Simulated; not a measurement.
**A test for a periodic distortion in a T-CrSe2 monolayer in a cell of 2 units**

Does a charge-density wave form in a T-CrSe2 monolayer in a cell of 2 units, and how would photoemission show it?

Method: DFT, PBE, plane-wave PAW, default files, scalar-relativistic, in the first sound run; inputs show where later runs differ.

**1. The structure**

The cell holds 3 atoms: 2 Se and 1 Cr. Cell: a = 3.528 Å, b = 3.528 Å, c = 17.854 Å, α = 90.0°, β = 90.0°, γ = 120.0°. It derives from CrSe2. How the cell was made: sheets cut from a layered crystal; 1 sheet. Regions: L1, 1 atom (1 Se); L2, 1 atom (1 Cr); L3, 1 atom (1 Se). Vacuum lies along c.

**2. The plain sheet**

The plain sheet, as typed and not relaxed, is the reference.

Input file input.yaml:

```yaml
crystal:
  lattice:
    - [3.528065804, 0.0, 0.0]
    - [-1.764032902, 3.055394612, 0.0]
    - [0.0, 0.0, 17.8535955168]
  atoms:
    - { symbol: Se, position: [0.333333333, 0.666666667, 0.57991655] }
    - { symbol: Cr, position: [0.0, 0.0, 0.5], spin: 3.0 }
    - { symbol: Se, position: [0.666666667, 0.333333333, 0.42008345] }
magnetization:
  spin_polarized: true
kpoints:
  mp_grid: { grid: [18, 18, 1] }
  band_path:
    path:
      - [0.3333333333333, 0.3333333333333, 0.0]
      - [0.0, 0.0, 0.0]
      - [0.5, 0.0, 0.0]
      - [0.3333333333333, 0.3333333333333, 0.0]
    npoints: 20
scf:
  occupations: { method: fermi_dirac, width: 0.02 }
  n_extra_bands: 8
hamiltonian:
  xc: pbe
  pseudopotentials: { kind: paw }
output:
  forces: true
  write_potential: true
  volumetric_format: []
  dos:
    projected: true
    de: 0.05
    e_range: [-30, 12]
    method: { smearing: { sigma: 0.08, scheme: gaussian } }
  fatbands: true
```

The run is started by

```console
> dft run input.yaml --threads 4 --pin off --max-ram 12288MiB --backend cpu --events-out ev --progress --plain --runs-dir out
```

Numbers of over 12 decimals in the logs are rounded to 6 here.

The program printed:

```text
scf.n_extra_bands = 8 over 23 filled bands (N_el = 46.0): the run solves 31 bands
Engine: dft, aarch64-unknown-linux-gnu
Pseudopotentials: kind: paw
Pseudopotential: Se, paw, valence charge 16, recommended cutoff 420 eV (normal), Se.paw
Pseudopotential: Cr, paw, valence charge 14, recommended cutoff 420 eV (normal), Cr.paw
Functional definition: PBE
  parameter kappa = 0.804
  parameter beta = 0.066725
  exchange = pbe_x(kappa = kappa, mu = beta*pi^2/3)
  correlation = pbe_c(beta = beta)
Crystal: 3 atoms, lattice volume = 192.455 Å³
Basis set: ecut = 420 eV, 3761 PW (Γ), exchange–correlation on 48×48×240 points (8 copies of the dense FFT grid, shifted against one another)
Bands: 31, of which v1, the nominal top of the filled ones, is band 23 counted from 1 (22 counted from 0)
Symmetry: 12 space group operations
Space group: P-3m1 (ITA 164), of the structure as read, at distance tolerance 5.8e-5 Å
Magnetic group: BNS 164.85 (UNI 1315), of the structure as read, at distance tolerance 5.8e-5 Å
k-points: 37 of 324
Non-local potential: Se, projectors of the file, l = 0: 2, l = 1: 2, l = 2: 3, l = 3: 1
Non-local potential: Cr, projectors of the file, l = 0: 3, l = 1: 2, l = 2: 3, l = 3: 1
PAW form: soft (Blöchl's): semilocal exchange-correlation on the pseudo side does not see the compensation charge
PAW one-centre angular grid: Se, 590 points (default); XC on 64 Gauss nodes
PAW one-centre angular grid: Cr, 590 points (default); XC on 64 Gauss nodes
Initial density: superposition of atomic densities (neutral atoms: chi_scale 0, normalization atom)
Starting moments: Σ|m| = 3 μB on 1 of 3 sites
Initial wavefunctions: pseudopotential atomic-orbital guess
Functional: x = pbe(κ = 0.804, μ = 0.219515), c = pbe(β = 0.066725)
SCF iter   1: F=—  HF=-14318.284715 eV  |F-HF|=—  |Δ(HF+E_count)|=         —  Δρ=4.19e-2 (↑4.19e-2 ↓2.01e-2)  dr2=7.64e0  dr2_m=3.80e-1  M=2.000 μB ∫|m|=2.455 μB  β_m=0.30  ethr=3.10e-3  ⟨swp⟩=9.9  Hψ=11415  notcnv=0
Mixer restart at iter 1: flushing history
preconditioner: auto → LDOS  [metal: Δε(μ)=0.007 eV  Ē_g=9.558 eV  σ=0.020 eV  W_gap=0.09  n_scr=30 (ndim 8)  ℏωp=11.4 eV  f_vac=0.645  D(μ)=4.50/eV (n_scr^D=16)]
spin=Collinear: LDOS preconditioning applied to the charge; magnetization (m = ρ↑ − ρ↓) channel mixes plain (no charge-response kernel on spin).
SCF iter   2: F=—  HF=-14317.370046 eV  |F-HF|=—  |Δ(HF+E_count)|=   9.15e-1  Δρ=2.10e-2 (↑2.10e-2 ↓1.60e-2)  dr2=2.98e0  dr2_m=8.35e-2  M=2.047 μB ∫|m|=2.702 μB  β_m=0.47  ethr=3.10e-3  ⟨swp⟩=2.3  Hψ=3812  notcnv=0  defer=198
SCF iter   3: F=—  HF=-14317.143370 eV  |F-HF|=—  |Δ(HF+E_count)|=   2.27e-1  Δρ=7.94e-3 (↑3.76e-3 ↓7.94e-3)  dr2=1.22e-1  dr2_m=4.63e-2  M=2.157 μB ∫|m|=3.017 μB  β_m=0.66  ethr=3.10e-3  ⟨swp⟩=2.4  Hψ=3250  notcnv=0  defer=198
SCF iter   4: F=—  HF=-14317.198178 eV  |F-HF|=—  |Δ(HF+E_count)|=         —  Δρ=2.70e-3 (↑2.70e-3 ↓1.72e-3)  dr2=6.79e-3  dr2_m=7.55e-3  M=2.160 μB ∫|m|=3.133 μB  β_m=0.66  ethr=2.64e-4  ⟨swp⟩=2.5  Hψ=3782  notcnv=0  defer=212
SCF iter   5: F=—  HF=-14317.197935 eV  |F-HF|=—  |Δ(HF+E_count)|=   2.44e-4  Δρ=5.08e-4 (↑4.89e-4 ↓5.08e-4)  dr2=2.17e-4  dr2_m=4.10e-4  M=2.159 μB ∫|m|=3.133 μB  β_m=0.75  ethr=1.48e-5  ⟨swp⟩=2.4  Hψ=3506  notcnv=0  defer=212
SCF iter   6: F=—  HF=-14317.198125 eV  |F-HF|=—  |Δ(HF+E_count)|=   1.90e-4  Δρ=1.08e-4 (↑1.08e-4 ↓4.52e-5)  dr2=2.54e-5  dr2_m=5.06e-6  M=2.159 μB ∫|m|=3.139 μB  β_m=0.82  ethr=4.71e-7  ⟨swp⟩=3.0  Hψ=4485  notcnv=0  defer=212
SCF iter   7: F=—  HF=-14317.198140 eV  |F-HF|=—  |Δ(HF+E_count)|=   1.48e-5  Δρ=2.01e-5 (↑2.01e-5 ↓1.04e-5)  dr2=7.18e-7  dr2_m=1.32e-7  M=2.159 μB ∫|m|=3.138 μB  β_m=0.77  ethr=5.53e-8  ⟨swp⟩=2.0  Hψ=3879  notcnv=0  defer=212
SCF iter   8: F=—  HF=-14317.198141 eV  |F-HF|=—  |Δ(HF+E_count)|=   9.98e-7  Δρ=4.60e-6 (↑4.60e-6 ↓3.12e-6)  dr2=4.30e-8  dr2_m=1.43e-8  M=2.159 μB ∫|m|=3.139 μB  β_m=0.80  ethr=1.56e-9  ⟨swp⟩=2.3  Hψ=4112  notcnv=0  defer=212
iter 9 met the thresholds in force, and the SCF goes on: an eigenvalue changes by 3.01 meV, over its tolerance of 0.50 meV (output.eigenvalues, Limitations)
SCF iter   9: F=-14317.198141 eV  HF=-14317.198141 eV  |F-HF|=4.56e-9  |Δ(HF+E_count)|=   1.21e-7  Δρ=1.80e-6 (↑1.80e-6 ↓1.00e-6)  dr2=1.73e-8  dr2_m=8.68e-10  M=2.159 μB ∫|m|=3.139 μB  β_m=0.79  ethr=9.35e-11  ⟨swp⟩=15.0  Hψ=16898  notcnv=0
iter 10 met the thresholds in force, and the SCF goes on: an eigenvalue changes by 2.84 meV, over its tolerance of 0.50 meV (output.eigenvalues, Limitations)
SCF iter  10: F=-14317.198141 eV  HF=-14317.198141 eV  |F-HF|=3.87e-9  |Δ(HF+E_count)|=   1.67e-8  Δρ=3.22e-7 (↑3.22e-7 ↓2.12e-7)  dr2=2.50e-10  dr2_m=8.94e-11  M=2.159 μB ∫|m|=3.139 μB  β_m=1.00  ethr=3.75e-11  ⟨swp⟩=8.0  Hψ=13553  notcnv=0
Mixer restart at iter 10: flushing history
SCF iter  11: F=-14317.198141 eV  HF=-14317.198141 eV  |F-HF|=2.54e-8  |Δ(HF+E_count)|=   6.66e-9  Δρ=1.87e-6 (↑1.87e-6 ↓9.55e-7)  dr2=2.65e-8  dr2_m=3.98e-10  M=2.159 μB ∫|m|=3.139 μB  ethr=1.00e-12  ⟨swp⟩=7.1  Hψ=12721  notcnv=0
SCF 1 converged in 11 iterations: F = -14317.198141 eV  dr2 = 2.65e-8
  greatest PAW one-centre occupation: 1.000 electrons in one spin orbital (limit 2), on the Cr atom at site 1 (counted from 0), in its partial waves of l = 0
WARN: The output density's exchange-correlation potential varies sharply where the density is thin. Do not read a vacuum level from v_tot or v_xc, or from such a field of the output density. On a cell that repeats whose density bears no net charge and no dipole along the vacuum's axis use v_es (v_loc + v_h of the components); under efield.dipole_correction with no amplitude use v_es + v_field, which holds any externa [...]
NSCF: frozen V_eff on 61 k-points
SCF converged after 11 iterations
an eigenvalue changed by more than its tolerance at an iteration that met the thresholds in force, so the SCF went on 2 times, its first undamped step at iteration 10: the last check found none over its tolerance
Magnetization: 2.1588 μB (24.0794 up, 21.9206 down)
Absolute magnetization: 3.1171 μB (∫|ρ↑−ρ↓|, with the PAW one-centre terms)
Spin contamination: 0.2315 ħ² per cell (⟨S²⟩ above its minimum at these occupations)
Per-site moments (μB) at R_I (Å): [(-0.163904, 1.025860), (2.376749, 1.025860), (-0.163904, 1.025860)]
Free energy (F): -14317.198141 eV
Harris-Foulkes:  -14317.198141 eV  (|F-HF|=2.54e-8)
Internal energy: -14317.194847 eV  (E = F + TS)
E sigma→0 (E₀):  -14317.196494 eV
Entropy (-TS):   -0.003293 eV (-1.098 meV/atom)
Fermi energy:    -0.731685 eV
--- Per-component energies (eV) ---
  E_band       = -1456.384870
  E_kinetic    = 577.288768
  E_local      = -36045.430929  (includes V_loc(G=0)·N_el)
  E_nonlocal   = -1109.943366
  E_hartree    = 17648.953550
  E_xc         = -346.665334
  E_vxc        = -372.499635  (∫ρ·V_xc dr)
  E_paw        = -5019.339810  (= ΣΔE_a)
  E_vpaw       = 196.310831  (= ΣTr[D̂ρ^β])
  E_aug_tail   = -0.000823  (compensation charges beyond the density's cutoff)
  E_ewald      = 9977.943097
  E_smearing   = -0.003293  (= −TS)
  E_closure    = -0.000000  (closes the sum)
  Σ components = -14317.198141   (vs F -14317.198141, Δ=0.00e0)
--- Forces (eV/Å), atoms counted from 1 ---
  atom   1  Se     0.00000000     0.00000000     0.28904787
  atom   2  Cr     0.00000000     0.00000000     0.00000000
  atom   3  Se    -0.00000000    -0.00000000    -0.28904787
  max |Σ_I F_I| component: 5.78e-19 eV/Å
--- Band table (eV; the first three rows and the last of 74) ---
  k-point 0 ↑: bands = [... 19 lower, -1.8769, -1.8769, -1.4916, -1.2337, 0.0584, 0.0584, 2.2989, 2.2989, ... 4 higher]
  k-point 1 ↑: bands = [... 19 lower, -1.9354, -1.9162, -1.4110, -1.2907, -0.0516, 0.0549, 2.0782, 2.2586, ... 4 higher]
  k-point 2 ↑: bands = [... 19 lower, -2.1586, -2.0191, -1.4407, -1.2278, -0.2623, 0.0282, 1.6029, 2.1615, ... 4 higher]
  k-point 36 ↓: bands = [... 19 lower, -3.2666, -2.5387, -2.5387, 1.0566, 1.4674, 1.4674, 2.2496, 2.2496, ... 4 higher]
```

Run time: 20 s. Hardware: 4 threads of Arm Neoverse V1, shared host; peak memory 0.73 GiB; 77 s of CPU time.

In the SCF lines HF is the Harris–Foulkes energy and dr2 the Hartree energy of the density residual, in eV; the loop may stop once dr2 is under the threshold and the program's other checks hold. Hψ counts applications of the Hamiltonian.

This step gave:

- free energy: -14317.1981 eV
- energy at zero smearing: -14317.1965 eV
- smearing term TS: 0.003293 eV
- Fermi energy: -0.7317 eV
- magnetization: 2.159 μB
- absolute magnetization: 3.117 μB
- site moments: -0.1639, 2.377, -0.1639 μB
- symmetry operations: 12
- zero of energy: Fermi level
- share of occupied states in no projected shell: 0.0089 of the occupied states in the window
- DOS at the Fermi level: 2.230 states/eV/cell
- work function, upper face: 5.655 eV
- work function, lower face: 5.655 eV

Electronic bands along the path, in eV, zero at the Fermi level; # counts the bands kept:

```tsv
point	up #6	up #7	up #8	up #9	down #4	down #5	down #6	down #7
K	-2.20	-0.82	-0.18	-0.18	-2.54	-1.81	-1.81	1.79
halfway	-0.87	-0.67	0.03	0.30	-2.11	-1.42	-0.62	1.57
Γ	-0.76	-0.50	0.79	0.79	-0.92	0.57	0.57	1.25
halfway	-0.98	-0.50	0.11	0.41	-1.97	-0.69	-0.57	1.19
M	-1.09	-1.05	-0.65	-0.36	-2.03	-1.62	-1.20	0.93
halfway	-1.77	-0.72	-0.41	-0.19	-2.28	-1.80	-1.70	1.50
K	-2.20	-0.82	-0.18	-0.18	-2.54	-1.81	-1.81	1.79
```

The DOS has structure finer than the step of the table below, so its rows give means over 1 eV, whole bins alone (the curve runs from -15.4 to 5.78 eV). Peaks (eV: height): total -12.1: 6.21, -3.9: 5.64, -2.6: 6.54, 2.1: 5.71; Se 4p -3.9: 4.52, -2.6: 3.64, -2.0: 3.01, -1.6: 2.60; Cr 3d -2.6: 2.76, -2.0: 1.96, -0.8: 2.22, 2.1: 4.53; Se 4s -12.1: 5.65; Cr 4s -13.5: 0.228, -4.6: 0.121, -4.4: 0.161, 5.7: 0.189.

* holds the states left over by the projection beside any projected weight of its own. DOS against E, zero at the Fermi level; means over each step; values in states/eV/cell:

```tsv
E (eV)	total	Se 4p	Cr 3d	Se 4s	Cr 4s	Cr 4p*
-14	0.138	0.00284	1.4e-4	0.0890	0.0460	8.7e-5
-13	0.983	0.0330	0.00873	0.755	0.182	0.00259
-12	2.88	0.0401	0.175	2.61	0.0444	0.00745
-11	0	0	0	0	0	0
-10	0	0	0	0	0	0
-9	0	0	0	0	0	0
-8	0	0	0	0	0	0
-7	0	0	0	0	0	0
-6	0	0	0	0	0	0
-5	0.624	0.432	0.110	0.0117	0.0634	0.00702
-4	2.93	2.20	0.483	0.0959	0.104	0.0461
-3	2.64	1.54	1.02	0.0254	0.0249	0.0342
-2	3.42	2.17	1.13	0.0581	0.0192	0.0438
-1	3.03	1.63	1.29	0.0417	0.0241	0.0373
0	2.14	1.06	1.02	0.00461	0.0150	0.0348
1	0.889	0.242	0.613	0.00747	0.00602	0.0194
2	3.71	0.976	2.59	0.0488	0.0247	0.0688
3	2.20	0.900	1.17	0.0550	0.00357	0.0679
4	0.410	0.159	0.226	0.0114	0.00272	0.0104
5	0.269	0.00681	0.00235	0.0109	0.0283	0.221
```

From the Fermi level. Planar mean, electrostatic potential against z:

z (Å), planar mean, electrostatic potential (eV) and a bar from the least value:
```
      0.0       5.65 ##############################
      0.5       5.65 ##############################
      1.0       5.65 ##############################
      1.5       5.65 ##############################
      2.0       5.65 ##############################
      2.5       5.65 ##############################
      3.0       5.65 ##############################
      3.5       5.65 ##############################
      4.0       5.65 ##############################
      4.5       5.65 ##############################
      5.0       5.62 ##############################
      5.5       5.53 ##############################
      6.0       5.09 #############################
      6.5       3.08 ########################
      7.0      -1.89 #############
      7.5      -3.47 ##########
      8.0      -4.72 #######
      8.5      -6.63 ###
      9.0      -7.76 
      9.5      -6.12 ####
     10.0      -4.24 ########
     10.5      -3.16 ##########
     11.0      -0.75 ################
     11.5       4.04 ##########################
     12.0       5.29 #############################
     12.5       5.57 ##############################
     13.0       5.64 ##############################
     13.5       5.65 ##############################
     14.0       5.65 ##############################
     14.5       5.65 ##############################
     15.0       5.65 ##############################
     15.5       5.65 ##############################
     16.0       5.65 ##############################
     16.5       5.65 ##############################
     17.0       5.65 ##############################
     17.5       5.65 ##############################
```

The spectra weight each projected shell by its atomic cross section (Dirac–Hartree–Slater) and angular factor, for unpolarised light with the analyser at 90° from the beam. Broadening, on top of any smearing of the DOS itself: a Gaussian of 0.45 eV and a Lorentzian of 0.1 eV plus 0 times the binding energy (full widths), Fermi edge at 77 K. Each atom is damped by exp[−depth/(λ cos θ)], θ = 0° from the normal, λ from the universal curve. Curves are cut 10 eV under the photon energy, above any shell that the free atom's threshold puts out of reach, or at the lower edge of the window: 11.1 eV at 21.2 eV, 15.4 eV at 150 eV, 15.4 eV at 400 eV, 15.4 eV at 1486.7 eV and 15.4 eV at 5950 eV. Dipole terms alone, which is rough above 3 keV; no background, satellites or final-state effects.

How the area divides among the shells (%):

```tsv
shell	21.2 eV	150 eV	400 eV	1486.7 eV	5950 eV
Se 4s	0.0	12.0	22.1	38.4	62.2
Se 4p	73.9	12.5	37.4	54.0	35.9
Cr 3d	26.0	75.1	39.7	6.5	0.6
```

Cross sections used, in Mb an electron:

```tsv
shell	21.2 eV	150 eV	400 eV	1486.7 eV	5950 eV
Se 4s	-	0.040	0.0099	0.0011	6.6e-5
Se 4p	2.0	0.021	0.0076	6.9e-4	1.9e-5
Cr 3d	1.9	0.23	0.015	1.7e-4	6.2e-7
```

This run is spin-polarised, with a net moment of 2.16 μB a cell. At the Fermi level the DOS is 2.23 states/eV a cell, and on the broadened curves Cr 3d holds 56 % of the total there.

(Continued in part 2 of 4.)

[Logs are printed without paths, hosts, clocks, repeated set-up lines and the standing remarks that a program may print on its own settings, such as how far it seeks lower states.]

[Hosts, paths, dates, database ids (printed as entryN), source tags and the programs' standing remarks are cut or masked in the printed files.]

[Maps of the electrostatic potential energy from the program leave out the sawtooth potential of an applied field or a dipole correction, so their vacuum need not be flat; work functions include it.]
